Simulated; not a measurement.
Consider KFeF3, space group Pm-3m.

```yaml
crystal:
  lattice:
    - [8.23960, 0.00000, 0.00000]
    - [4.11980, 4.11980, 0.00000]
    - [4.11980, 0.00000, 4.11980]
  atoms:
    - { symbol: K, position: [0.75000, 0.50000, 0.50000] }
    - { symbol: K, position: [0.25000, 0.50000, 0.50000] }
    - { symbol: Fe, position: [0.00000, 0.00000, 0.00000] }
    - { symbol: Fe, position: [0.50000, 0.00000, 0.00000] }
    - { symbol: F, position: [0.25000, 0.00000, 0.00000] }
    - { symbol: F, position: [0.75000, 0.00000, 0.00000] }
    - { symbol: F, position: [0.75000, 0.50000, 0.00000] }
    - { symbol: F, position: [0.25000, 0.50000, 0.00000] }
    - { symbol: F, position: [0.75000, 0.00000, 0.50000] }
    - { symbol: F, position: [0.25000, 0.00000, 0.50000] }
```

Method: PBE with U = 4.5 eV on Fe d; plane-wave spin-polarised DFT, collinear, PAW, exchange couplings from one run's states; PAW set soft_1. Run with cutoff 420 eV, 3×6×6 k-mesh, Fermi-Dirac occupations, smearing width 0.05 eV, search for lower states off, 4×8×8 mesh for the sums, bands up to c92, PAW set soft 1, starting moments 0 0 3.4 -3.4 0 0 0 0 0 0 μB. Functional: PBE with U = 4.5 eV on Fe d. Couplings at constrained moments. The cell is a database entry; whether it is the phase that this substance takes at low temperature was not checked, so the results belong to this structure alone. The program's own search for lower states was off in the run that this rests on.

Adiabatic magnons with no anisotropy gap and no damping.

**Question.** Predict the magnon branches.

Without anisotropy a common turn of all spins costs nothing, so the lowest branch starts at zero at Γ. It rises linearly in q, as in an antiferromagnet. The highest branch reaches 21.6 meV on this path, at L. No branch goes negative on this path.

The magnon branches at the labelled points (meV):

```
          point  branch 1  branch 2
              Γ       0.0       0.0
0.55 of the way      16.6      16.6
              X      19.8      19.8
0.55 of the way      20.3      20.3
              U      21.0      21.0
0.55 of the way      21.3      21.3
              K      21.1      21.1
0.45 of the way      18.4      18.4
              Γ       0.0       0.0
0.45 of the way      14.2      14.2
              L      21.6      21.6
0.55 of the way      21.4      21.4
              W      21.3      21.3
```

The magnon branches as a text plot (rows in meV):

```
   21.2 |                ************                 ***********
   20.3 |             ***            *
   19.4 |         ****                               *
   18.5 |        *                    *             *
   17.6 |       *
   16.7 |      *                       **          *
   15.8 |
   14.9 |     *
   14.0 |                                *        *
   13.1 |    *
   12.2 |
   11.3 |                                        *
   10.4 |   *                             *
    9.5 |
    8.6 |                                       *
    7.7 |                                  *
    6.8 |  *
    5.9 |                                      *
    5.0 |
    4.1 |                                   *
    3.2 | *                                   *
    2.3 |
    1.4 |
    0.5 |*                                   *
         Γ           X   U      K            Γ          L       W
```

The run (SCF, exchange couplings and bands, from a saved state, PBE+U, spin-polarised, KFeF3, 10 atoms, k-mesh 3×6×6, cutoff 420 eV) took 4.2 min on 4 threads of AMD EPYC 9R45 (Zen 5), shared host. The earlier runs whose files it reads are not counted.

[Logs and program files are shortened in this print: banners, set-up blocks, solver, clock and traceback lines can be left out without a mark of their own.]

[Logs are printed without paths, hosts, clocks, repeated set-up lines and the standing remarks that a program may print on its own settings, such as how far it seeks lower states.]

[Hosts, paths, dates, database ids (printed as entryN), source tags and the programs' standing remarks are cut or masked in the printed files.]

[Where a cell is said to come from a database of computed structures, the database is the Materials Project.]
